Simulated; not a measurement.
# I_F (−1) in a 54-atom cell of LiF (Fm-3m), part 2 of 3

How does the lattice of LiF (Fm-3m) respond to I_F at charge −1, and which states lie at the filling edge? The model is a cell of 54 host atoms with 1 F taken out and 1 I put in.

Plane-wave PAW DFT, PBEsol and HSE06; relaxation and single points of a defect supercell at fixed charge in a uniform background.

So far: The starting structure; Relaxation, PBEsol.

### 3. Relaxation, HSE06

Level of this step: plane-wave PAW DFT, HSE06; relaxation of all atoms of a supercell at fixed charge in a uniform background; PAW set soft_1.

A change of functional changes the forces, most of all where a carrier localises, so the structure is relaxed again under HSE06.

The sampling is now the zone centre alone.

The input, qm1_M1.hrelax/input.yaml:

```yaml
crystal:
  checkpoint: "../qm1_M1.relax.run"
  host: checkpoint
total_charge: -1
basis:
  ecutwfc: 420
  xc_grid: 2
hamiltonian:
  xc: hse06
  pseudopotentials: { kind: paw, paw: { folder: soft_1 } }
kpoints:
  mp_grid: { grid: [1, 1, 1] }
magnetization:
  spin_polarized: true
  initial_magnetization: 1
  spin_locking: { lock_magnetization: hard }
scf:
  occupations: { method: fixed }
  max_iter: 100
output:
  forces: true
  charged_corrections:
    epsilon: 2.09
    static_epsilon: 9.46
    defect_position: [0.5, 0.5, 0.5]
relax:
  f_tol: 0.03
  max_steps: 40
  escape_saddle: false
checkpoint:
  read: "../qm1_M1.relax.run"
  write: "../qm1_M1.hrelax.run"
  compress: false
  write_wavefunctions: true
  write_every: 100000
```

Run with:

```sh
$ dft run input.yaml --threads 8 --pin off --max-ram 18841MiB --backend cpu --events-out ev --progress --plain --runs-dir out
```

Numbers of over 12 decimals in the logs are rounded to 6 here.

Log:

```text
[...]
Warning: checkpoint.read: hamiltonian.xc differs: saved pbesol, current hse06; the SCF iterates under this deck's functional from the saved state
crystal.checkpoint: the structure is that of <dir>, a `relax` run, at its step 6: its result, under pbesol at a charge of -1 e; 54 atoms read, 0 with a starting moment; this deck's functional is hse06; crystal.structure_sha256 for this input is
exact exchange: scf.exx.singularity resolves to wigner_seitz, which cuts the screened interaction at the faces of the exchange supercell's Wigner-Seitz cell, so that each pair interacts once, at the shortest of its separations (the periodic images that this [...]
[...]
davidson cushion auto → on  (no smearing: the cushion is to keep the highest requested band from converging to the state above it; pin scf.eigensolver.cushion to override)
Crystal: 54 atoms, lattice volume = 434.138 Å³
Basis set: ecut = 420 eV, 8441 PW (Γ), exchange–correlation on 120×120×120 points (8 copies of the dense FFT grid, shifted against one another)
Bands: 195, of which v1, the nominal top of the filled ones, is band 141 counted from 1 (140 counted from 0)
Symmetry: 1 space group operations
[...]
k-points: 1
[...]
Starting moments: Σ|m| = 1 μB on 54 of 54 sites; this step starts from the density that it was given
[...]
iter 1 solved again at ethr=2.17e-4 eV; its pass at ethr=1.00e-1 eV (dr2=6.08e-1 eV) is discarded
[...]
SCF iter   7: F=-34122.545197 eV  HF=-34122.545197 eV  |F-HF|=6.86e-8  |Δ(HF+E_count)|=   1.98e-6  Δρ=3.05e-6 (↑2.94e-6 ↓3.05e-6)  dr2=4.92e-8  dr2_m=9.82e-9  M=1.000 μB ∫|m|=1.026 μB  ethr=4.79e-10  ⟨swp⟩=4.0  Hψ=1162  notcnv=0
SCF 1 converged in 7 iterations: F = -34122.545197 eV  dr2 = 4.92e-8
[...]
Exchange kernel: α = 0.2500, screened, ω = 0.2079 Å⁻¹, Wigner–Seitz truncation, v(0) = 756.1773 eV·Å³, q-mesh 1×1×1, nearest image of the exchange supercell L = 8.50 Å, pair-density grid 36×36×36, without the augmentation charges, whose exchange is taken in [...]
Frozen-core exchange: fock
[...]
SCF iter   7: F=-34126.162250 eV  HF=-34126.162250 eV  |F-HF|=7.71e-8  |Δ(HF+E_count)|=   8.69e-6  Δρ=4.96e-6 (↑4.96e-6 ↓3.68e-6)  dr2=2.88e-7  dr2_m=3.27e-9  M=1.000 μB ∫|m|=1.030 μB  ethr=1.56e-8  ⟨swp⟩=4.0  Hψ=1099  notcnv=0
SCF 2 stopped early in 7 iterations: F = -34126.162250 eV  dr2 = 2.88e-7
  Residual-converged pass: ⟨swp⟩=3.0  Hψ=900  notcnv=0  max |occ|·‖R‖ = 5.7e-6 eV (tolerance 6.7e-6 eV)  dr2=2.83e-7  dr2_m=3.29e-9  dr2_onsite=1.90e-8  max |Δocc| = 0.0e0
hybrid outer 1: dexx = +6.135e-2 eV, tail = 1.31e-4 eV
SCF iter   1: F=—  HF=-34126.163966 eV  |F-HF|=—  |Δ(HF+E_count)|=         —  Δρ=1.99e-5 (↑1.99e-5 ↓1.97e-5)  dr2=2.56e-6  dr2_m=9.76e-10  M=1.000 μB ∫|m|=1.030 μB  β_m=0.30  ethr=2.33e-7  ⟨swp⟩=3.0  Hψ=987  notcnv=0
[...]
SCF iter   4: F=-34126.163967 eV  HF=-34126.163967 eV  |F-HF|=4.22e-8  |Δ(HF+E_count)|=   2.42e-7  Δρ=3.01e-6 (↑2.90e-6 ↓3.01e-6)  dr2=5.62e-8  dr2_m=2.27e-11  M=1.000 μB ∫|m|=1.030 μB  ethr=1.97e-10  ⟨swp⟩=5.0  Hψ=879  notcnv=0
SCF 3 converged in 4 iterations: F = -34126.163967 eV  dr2 = 5.62e-8
[...]
hybrid outer 2: dexx = +1.012e-6 eV, tail = 1.54e-7 eV, Δε = 3.10e-3 eV (about 1.22e-4 eV left of the loop's levels), ΔF = 6.60e-4 eV/Å (tail 3.29e-4)
WARN: the filled states extend beyond the cell (their overlap across the Brillouin zone is 0.081, against 0 in a metal and nearly 1 for localised states). With one k-point a hybrid's gap, moments and forces can then be wrong. [...]
this state was not tested for a lower state beside it, because the functional holds exact exchange (a hybrid, or Hartree-Fock), whose exchange loop this test does not read (fock_operator); [...]
relax step   1: F+E_penalty+E_count = -34126.16396772 eV  Δ(F+E_penalty+E_count) = +0.000e0 eV  max|allowed force component| = 6.712e-2 eV/Å  Δτ_max = 0.0000 Å  (18 SCF iters, accepted)
[...]
relax step   2: F+E_penalty+E_count = -34126.16618877 eV  Δ(F+E_penalty+E_count) = -2.221e-3 eV  max|allowed force component| = 4.318e-2 eV/Å  Δτ_max = 0.0026 Å  (7 SCF iters, accepted)
[...]
relax step   3: F+E_penalty+E_count = -34126.17914712 eV  Δ(F+E_penalty+E_count) = -1.296e-2 eV  max|allowed force component| = 1.055e-2 eV/Å  Δτ_max = 0.0627 Å  (11 SCF iters, accepted)
hybrid SCF converged: 3 outer / 11 inner (+0 warm-up), last move |dexx| = 3.49e-9 eV, tail = 4.54e-8 eV
Magnetization: 1.0000 μB (141.0000 up, 140.0000 down)
Absolute magnetization: 1.0335 μB (∫|ρ↑−ρ↓|, with the PAW one-centre terms)
[...]
Per-site moments (μB) at R_I (Å): [(0.00526989, 0.798244), (0.00369891, 0.811860), (0.00568186, 0.782870), [... 51 left out ...]
Free energy (F): -34126.179147 eV
[...]
Internal energy: -34126.179147 eV  (E = F + TS)
E sigma→0 (E₀):  -34126.179147 eV
Fermi energy:    11.376029 (↑ 11.376029, ↓ 3.436894) eV
[...]
--- Forces (eV/Å), atoms counted from 1 ---
  atom   1  Li     0.00003186     0.00004531    -0.00000289
  atom   2  F      0.00139857    -0.00203277     0.00417161
  [... 13 atoms left out ...]
  atom  16  F      0.00863513    -0.00686097     0.00058067
  [... 11 atoms left out ...]
  atom  28  I     -0.00177394     0.00029671    -0.00202288
  atom  29  Li    -0.00225685    -0.00172986    -0.00803244
  [... 2 atoms left out ...]
  atom  32  F      0.00252970    -0.00650365     0.00885994
  atom  33  Li     0.00295626    -0.00972463     0.00286471
  [... 1 atom left out ...]
  atom  35  Li     0.01034271     0.00370104    -0.00304416
  [... 8 atoms left out ...]
  atom  44  F     -0.00646625    -0.00049752     0.00900863
  atom  45  Li    -0.00880017    -0.00317012     0.00224621
  [... 1 atom left out ...]
  atom  47  Li    -0.00328406     0.00869612    -0.00312826
  [... 3 atoms left out ...]
  atom  51  Li     0.00245945     0.00222074     0.01055162
  [... 3 atoms left out ...]
  max |Σ_I F_I| component: 2.09e-6 eV/Å
--- Charged-cell corrections in eV (Makov–Payne, q = -1.000 e, ε = 9.460) ---
[...]
E_corr1          = +0.290309  (monopole, q²α_M/2εL)
[...]
--- Band table (eV) ---
[...]
guard bands above this table: 18 of the run's 195 bands. The solve was not asked for them (output.publish_guard_bands: true or output.eigenvalues: true publishes all)
--- Relaxed structure (3 steps of the walk, 3 accepted, 0 SCFs on fresh bases) ---
  F+E_penalty+E_count = -34126.17914712 eV   max|allowed force component| = 1.055e-2 eV/Å
  atoms:
    - { symbol: Li, position: [7.944553320734706e-5, -0.000222, 0.000311] }
    - { symbol: F, position: [0.166629, 0.168120, 0.165480] }
    [... 13 atoms left out ...]
    - { symbol: F, position: [0.152739, 0.848494, 0.493575] }
    [... 11 atoms left out ...]
    - { symbol: I, position: [0.500084, 0.499634, 0.500211] }
    - { symbol: Li, position: [0.304543, 0.304007, 0.667608] }
    [... 2 atoms left out ...]
    - { symbol: F, position: [0.492109, 0.850134, 0.154106] }
    - { symbol: Li, position: [0.304704, 0.723469, 0.304396] }
    [... 1 atom left out ...]
    - { symbol: Li, position: [0.304755, 0.667749, 0.723404] }
    [... 8 atoms left out ...]
    - { symbol: F, position: [0.847522, 0.494376, 0.151474] }
    - { symbol: Li, position: [0.695627, 0.332362, 0.276342] }
    [... 1 atom left out ...]
    - { symbol: Li, position: [0.695464, 0.276439, 0.696111] }
    [... 3 atoms left out ...]
    - { symbol: Li, position: [0.695363, 0.695599, 0.332721] }
    [... 3 atoms left out ...]
```

It took 99 s on 8 threads of Arm Neoverse V1, shared host; peak memory 1.4 GiB; 12 min of CPU time.

Step by step:

| step | energy less that of the first step (eV) | largest force component (eV/Å) |
| --- | --- | --- |
| 1 | 0.0000 | 0.0671 |
| 2 | -0.0022 | 0.0432 |
| 3 | -0.0152 | 0.0106 |

The atoms that moved most (Å):

| atom | dx | dy | dz | length |
| --- | --- | --- | --- | --- |
| Li33 | 0.047 | -0.002 | 0.045 | 0.065 |
| Li47 | -0.047 | 0.002 | -0.045 | 0.065 |
| Li45 | -0.002 | -0.043 | 0.045 | 0.063 |
| Li35 | 0.002 | 0.043 | -0.045 | 0.062 |
| Li29 | -0.037 | -0.036 | -0.003 | 0.052 |
| Li51 | 0.036 | 0.036 | 0.003 | 0.051 |
| F26 | -0.019 | 0.006 | 0.009 | 0.022 |
| F30 | 0.019 | -0.006 | -0.009 | 0.022 |

The largest force component ends at 0.0106 eV/Å, within the tolerance of 0.03 eV/Å. The energy fell by 0.02 eV.

Neighbours of I28 at the end:

| atom | distance (Å) |
| --- | --- |
| Li45 | 2.363 |
| Li29 | 2.363 |
| Li47 | 2.363 |
| Li33 | 2.363 |
| Li35 | 2.363 |
| Li51 | 2.363 |
| F40 | 2.958 |
| F12 | 2.958 |
| F10 | 2.959 |
| F44 | 2.959 |
| F46 | 2.959 |
| F16 | 2.959 |
| F22 | 2.960 |
| F26 | 2.960 |
| F24 | 2.960 |
| F30 | 2.961 |

### 4. Single point on the relaxed structure

This run also reports how far each state near the gap is spread, and the spin density at the nuclei.

The input, qm1_M1.hyb/input.yaml:

```yaml
crystal:
  checkpoint: "../qm1_M1.hrelax.run"
  host: checkpoint
total_charge: -1
basis:
  ecutwfc: 420
  xc_grid: 2
hamiltonian:
  xc: hse06
  pseudopotentials: { kind: paw, paw: { folder: soft_1 } }
kpoints:
  mp_grid: { grid: [1, 1, 1] }
magnetization:
  spin_polarized: true
  initial_magnetization: 1
  spin_locking: { lock_magnetization: hard }
scf:
  occupations: { method: fermi_dirac, width: 0.01 }
  max_iter: 100
output:
  forces: true
  charged_corrections:
    epsilon: 2.09
    static_epsilon: 9.46
    defect_position: [0.5, 0.5, 0.5]
  eigenvalues: true
  eigenstates: { localisation: true }
  populations: true
  efg: {}
  write_density: true
  write_potential: true
  volumetric_format: npy
checkpoint:
  read: "../qm1_M1.hrelax.run"
  write: "../qm1_M1.hyb.run"
  compress: false
  write_wavefunctions: false
  write_every: 100000
```

Log:

```text
[...]
Warning: checkpoint.read: where the exact-exchange loop starts from the saved orbitals it accepts no state on its first cycle, because this run fills its levels by another recipe than the state's run did (scf.occupations, or the total moment that [...]
[...]
I: output.efg is read without spin–orbit coupling, which moves field gradients at and beside such atoms by some per cent and up to a factor of two; PAW files take it under magnetization.noncollinear and magnetization.spin_orbit
[...]
Crystal: 54 atoms, lattice volume = 434.138 Å³
Basis set: ecut = 420 eV, 8441 PW (Γ), exchange–correlation on 120×120×120 points (8 copies of the dense FFT grid, shifted against one another)
Bands: 195, of which v1, the nominal top of the filled ones, is band 141 counted from 1 (140 counted from 0)
Symmetry: 1 space group operations
[...]
k-points: 1
[...]
--- Charged-cell corrections in eV (Makov–Payne, q = -1.000 e, ε = 2.090 of the electrons, 9.460 with the ions) ---
[...]
E_corr1          = +1.314032  (monopole, q²α_M/2εL)
  F Makov-Payne    = n/a  (the rows are of the electrons' constant alone; dft place-levels tells what screens the charge)
[...]
--- Band table (eV) ---
[...]
--- Löwdin populations: 54 sites ---
  site symbol       q [e]    m [muB]
     0     Li      2.2532     0.0442
     1      F      7.7507     0.0092
  [... 13 atoms left out ...]
    15      F      7.7567     0.0075
  [... 11 atoms left out ...]
    27      I     17.4690     0.0203
    28     Li      2.2570     0.0181
  [... 2 atoms left out ...]
    31      F      7.7566     0.0075
    32     Li      2.2570     0.0181
  [... 1 atom left out ...]
    34     Li      2.2569     0.0180
  [... 8 atoms left out ...]
    43      F      7.7568     0.0076
    44     Li      2.2570     0.0181
  [... 1 atom left out ...]
    46     Li      2.2569     0.0180
  [... 3 atoms left out ...]
    50     Li      2.2570     0.0181
  [... 3 atoms left out ...]
  spilling = 0.004983 (of n_electrons = 281.000000)
[key lines of the parts left out:]
Magnetization: 1.0000 μB (141.0000 up, 140.0000 down)
Free energy (F): -34126.179147 eV
Fermi energy:    11.651049 (↑ 11.971972, ↓ 7.683696) eV
```

It took 45 s on 8 threads; peak memory 1.4 GiB.

From eigenstates.tsv, first k-point; energies on the run's zero. The participation number counts the atoms that a state is spread over, of 54; bands count from 0.

| spin | band | energy (eV) | occupation | participation | largest share on | share |
| --- | --- | --- | --- | --- | --- | --- |
| down | 134 | 0.075 | 1.00 | 18.2 | F48 | 0.10 |
| down | 135 | 0.075 | 1.00 | 18.5 | F4 | 0.09 |
| down | 136 | 0.082 | 1.00 | 23.5 | F24 | 0.06 |
| down | 137 | 3.424 | 1.00 | 3.4 | I28 | 0.52 |
| down | 138 | 3.425 | 1.00 | 3.4 | I28 | 0.52 |
| down | 139 | 3.437 | 1.00 | 3.4 | I28 | 0.52 |
| down | 140 | 11.926 | 0.00 | 52.5 | F6 | 0.02 |
| down | 141 | 12.706 | 0.00 | 30.1 | I28 | 0.08 |
| down | 142 | 12.707 | 0.00 | 30.2 | I28 | 0.08 |
| down | 143 | 12.801 | 0.00 | 35.0 | I28 | 0.08 |
| down | 144 | 13.315 | 0.00 | 40.5 | F50 | 0.04 |
| up | 135 | 0.068 | 1.00 | 18.5 | F4 | 0.09 |
| up | 136 | 0.075 | 1.00 | 23.5 | F24 | 0.06 |
| up | 137 | 3.417 | 1.00 | 3.4 | I28 | 0.52 |
| up | 138 | 3.418 | 1.00 | 3.4 | I28 | 0.52 |
| up | 139 | 3.430 | 1.00 | 3.4 | I28 | 0.52 |
| up | 140 | 11.376 | 1.00 | 52.1 | F6 | 0.02 |
| up | 141 | 12.574 | 0.00 | 31.3 | I28 | 0.08 |
| up | 142 | 12.575 | 0.00 | 31.3 | I28 | 0.08 |
| up | 143 | 12.670 | 0.00 | 36.3 | I28 | 0.07 |
| up | 144 | 13.098 | 0.00 | 40.0 | F50 | 0.05 |
| up | 145 | 13.100 | 0.00 | 40.7 | Li31 | 0.04 |

Under HSE06 at the zone centre alone, the highest filled state is spin up, spread over 52 of 54 atoms, and the lowest empty one, 0.55 eV above it, is spin down, spread over 53 of 54 atoms.

Valence electrons by atom (Löwdin), nearest atoms first, with the excess over far atoms of the same element, which can also hold differences between inequivalent host sites (the log counts sites from 0):

| atom | distance from the centre (Å) | electrons | excess |
| --- | --- | --- | --- |
| I28 | 0.00 | 17.469 | - |
| Li33 | 2.36 | 2.257 | 0.016 |
| Li51 | 2.36 | 2.257 | 0.016 |
| Li35 | 2.36 | 2.257 | 0.016 |
| Li45 | 2.36 | 2.257 | 0.016 |
| Li29 | 2.36 | 2.257 | 0.016 |
| Li47 | 2.37 | 2.257 | 0.016 |
| F16 | 2.96 | 7.757 | 0.006 |

The largest moments in the atoms' spheres: Li9 0.01, Li17 0.01, I28 0.01, Li7 0.01, Li3 0.01, Li15 0.01 μB.

Contact couplings A = (2/3) μ0 ge μB gN μN ρs / (2S h), for each element's most abundant magnetic isotope:

| atom | isotope | distance from the centre (Å) | contact spin density (e/Å³) | A (MHz) |
| --- | --- | --- | --- | --- |
| F38 | 19F | 4.07 | 1.38 | 860.1 |
| F14 | 19F | 4.07 | 1.38 | 859.8 |
| F6 | 19F | 4.08 | 1.38 | 859.6 |
| F50 | 19F | 4.07 | 1.38 | 859.4 |
| F18 | 19F | 4.07 | 1.38 | 857.3 |
| F42 | 19F | 4.08 | 1.38 | 857.3 |
| F2 | 19F | 4.90 | 1.06 | 661.7 |
| F52 | 19F | 4.90 | 1.06 | 661.3 |
| F48 | 19F | 4.90 | 1.06 | 660.7 |
| F8 | 19F | 4.90 | 1.06 | 660.4 |

Spin density in the ac plane at fractional y = 0.500, through the centre, with atoms of F and I within 0.45 Å of it.

Values in units of 1e-2 e/Å³, 13 rows by 16 columns, each cell a mean:
```
 0.0  0.0  0.1  0.2  0.3  0.3  0.1  0.0  0.0  0.1  0.2  0.2  0.1  0.1  0.2  0.2
 0.1  0.2  0.7  0.1  0.2  0.2  0.0  0.3  0.7  0.1  0.2  0.1  0.2  0.8  0.1  0.2
 0.3  0.1  0.3  0.3  0.0  0.1  0.1  0.1  0.4  0.0  0.2  0.3  0.1  0.9  0.3  0.1
 0.4  0.4  0.2  0.1  0.0  0.0  0.0  0.0  0.0  0.1  0.3  0.4  0.3  0.1  0.0  0.1
 0.2  0.2  0.2  0.2  0.1  0.0  0.0  0.1  0.0  0.1  0.2  0.3  0.2  0.2  0.2  0.2
 0.1  0.0  0.2  0.1  0.1  0.0  0.2  0.1  0.1  0.1  0.1  0.1  0.0  0.1  0.1  0.1
 0.1  0.2  0.9  0.3  0.0  0.0  0.1  0.0 -0.2  0.2  0.0  0.0  0.1  0.8  0.5  0.0
 0.1  0.1  0.1  0.0  0.1  0.1  0.0  0.1  0.1  0.2  0.0  0.0  0.1  0.1  0.0  0.0
 0.2  0.2  0.2  0.3  0.4  0.3  0.2  0.0  0.0  0.0  0.0  0.0  0.2  0.3  0.3  0.3
 0.2  0.0  0.1  0.2  0.4  0.4  0.1  0.0  0.0  0.0  0.1  0.0  0.0  0.1  0.3  0.4
 0.2  0.1  1.2  0.6  0.1  0.3  0.1  0.4  0.5  0.0  0.1  0.1  0.1  0.7  0.2  0.2
 0.2  0.1  0.2  0.3  0.0  0.2  0.1  0.2  0.5  0.0  0.2  0.3  0.1  0.2  0.4  0.0
 0.1  0.2  0.2  0.2  0.2  0.2  0.2  0.1  0.0  0.1  0.2  0.3  0.3  0.2  0.1  0.0
```
Columns run along a (8.5 Å), rows up along c (8.5 Å). Atoms in or near the plane, at fractional coordinates: F at (0.17, 0.17), F at (0.15, 0.51), F at (0.15, 0.85), F at (0.51, 0.15), I at (0.50, 0.50), F at (0.49, 0.85), F at (0.85, 0.15), F at (0.85, 0.49), F at (0.83, 0.83).

Electrostatic potential energy in the ac plane at fractional y = 0.500, through the centre, with atoms of F and I within 0.45 Å of it. With pseudopotentials it is smooth inside the atoms' cores, unlike the true potential.

Values in eV, 13 rows by 16 columns, each cell a mean:
```
  8   0  -1   7   7   8   5  -4   4   8   8   8   5   6   8   8
  8 -16 -35 -15   7   7  -1 -32 -28   2   8   7 -21 -28  -4   8
  8   4 -19 -22   5   7   7  -8 -25  -5   8   8  -4 -31 -23   6
  8   7   8   8   9   8   7   8   8   8   8   7   8   5   3   8
  8   7   8   8   8   5  -5  -8   2   8   9   8   8   8   8   8
  7 -14 -19   2   8   2 -26 -21 -22  -8   7   9  -6 -18   0   8
  8  -9 -35 -23   7   6 -16 -14   0 -26  -1   8  -4 -34 -29   4
  8   7  -1  -5   8   9   5 -13 -24 -28  -5   7   8  -1  -9   5
  8   8   8   8   8   8   9   8   3   0   5   8   9   8   8   8
  8   0  -7   5   7   8   8   2   6   8   7   8   4   3   8   7
  8  -7 -35 -26   5   8   4 -28 -29  -1   7   7 -14 -34 -14   7
  8   7  -9 -20   2   8   8  -8 -29 -14   7   7   3 -22 -26   3
  8   8   8   8   8   8   8   8   6   6   8   8   8   7   5   8
```
Columns run along a (8.5 Å; values clipped at the 3rd and 97th percentile), rows up along c (8.5 Å). Atoms in or near the plane, at fractional coordinates: F at (0.17, 0.17), F at (0.15, 0.51), F at (0.15, 0.85), F at (0.51, 0.15), I at (0.50, 0.50), F at (0.49, 0.85), F at (0.85, 0.15), F at (0.85, 0.49), F at (0.83, 0.83).

(Part 2 of 3 ends here.)

[Logs are printed without paths, hosts, clocks, repeated set-up lines and the standing remarks that a program may print on its own settings, such as how far it seeks lower states.]

[Hosts, paths, dates, database ids (printed as entryN), source tags and the programs' standing remarks are cut or masked in the printed files.]

[A defect's name tells the site on which it was built; relaxed atoms can leave that site.]

[For some hosts the program warned that the k-mesh of the response run may be too coarse for force constants and the static dielectric constant; such warnings are not shown here.]
